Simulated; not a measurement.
# NaCl (Fm-3m): vibrational entropy S against temperature, fitted and tested on a withheld row

The database entry behind the starting cell differs from later determinations by our own check (an axis about 0.4 % short against later determinations), so it need not match the best structure at ambient conditions.

System: NaCl (Fm-3m), 1 Na and 1 Cl in the cell. Cell as run: a = 3.961, b = 3.961, c = 3.961 Å, angles 60.0, 60.0, 60.0°, 2 atoms. From the study “NaCl (Fm-3m): phonons and vibrational spectra”.

Method: DFT PBEsol, scalar-relativistic, plane waves, PAW. Settings shared by all rows: cutoff 420 eV, 8×8×8 k-mesh, 4×4×4 q-mesh, fixed occupations. Without the field, the optical modes at Γ form one degenerate level at 166 cm⁻¹. With the macroscopic field of the longitudinal modes the top of the zone-centre spectrum lies at 255 cm⁻¹, against 166 cm⁻¹ without it. These are harmonic frequencies at zero temperature: anharmonic shifts, linewidths and thermal expansion are left out.

Harmonic thermodynamic functions per atom, from the density of states. Interpolated from a 4×4×4 q mesh.

The table, with one value held back:

| temperature (K) | vibrational entropy S (J/mol-atom/K) |
| --- | --- |
| 0 | 0.00 |
| 50 | 3.46 |
| 100 | 12.53 |
| 200 | 26.82 |
| 300 | 36.30 |
| 400 | ? |
| 500 | 48.72 |
| 600 | 53.20 |
| 700 | 57.02 |
| 800 | 60.32 |
| 900 | 63.25 |
| 1000 | 65.86 |

Q: Choose a law, fit it, and give the withheld vibrational entropy S (temperature = 400 K).

**Law.** At high temperature the harmonic entropy is S = 3R [ln(T/θ₀) + 1] + b/T², with kθ₀ the geometric mean of ħω, so S − 3R ln T is a straight line in 1/T² (3R = 24.943 J/(mol K), T in K). Only rows from 300 K up are used. In symbols, S − 3R ln T = c0 + c1 (10⁴/T²), with vibrational entropy S in J/mol-atom/K.

**Fit.** Least squares on 7 rows: the means are 0.0338953 for 10⁴/T² and -106.328 for S − 3R ln T; the sums about the means are Sxx = 0.00758787 and Sxy = 0.0351682. So c1 = Sxy/Sxx = 4.6348 and c0 = -106.328 − c1 × 0.0338953 = -106.485.

| temperature (K) | 10⁴/T² | S − 3R ln T | computed | fit | computed − fit |
| --- | --- | --- | --- | --- | --- |
| 300 | 0.11111 | -105.9717 | 36.30 | 36.302 | -0.002 |
| 500 | 0.04 | -106.2935 | 48.72 | 48.714 | 0.006 |
| 600 | 0.027778 | -106.3612 | 53.20 | 53.205 | -0.005 |
| 700 | 0.020408 | -106.3862 | 57.02 | 57.016 | 0.004 |
| 800 | 0.015625 | -106.4169 | 60.32 | 60.324 | -0.004 |
| 900 | 0.012346 | -106.4249 | 63.25 | 63.247 | 0.003 |
| 1000 | 0.01 | -106.4429 | 65.86 | 65.864 | -0.004 |

The intercept is 3R (1 − ln θ₀), so θ₀ = exp(1 − c0/3R) = 194 K, or 135 cm⁻¹.

**Prediction.** At temperature = 400 K, 10⁴/T² = 0.0625, the fit gives S − 3R ln T = -106.1953, so the law predicts 43.252 J/mol-atom/K. The computed value is 43.26 J/mol-atom/K, 0.008 above the prediction (under 0.1 % of it). The row lies between fitted rows, so this is an interpolation.

Measured cost: 2.9 min on 4 threads of Arm Neoverse V2, shared host (DFPT phonons and Raman tensors, PBEsol, NaCl, 2 atoms, k-mesh 8×8×8, cutoff 420 eV, q-mesh 4×4×4).

[Hosts, paths, dates, database ids (printed as entryN), source tags and the programs' standing remarks are cut or masked in the printed files.]
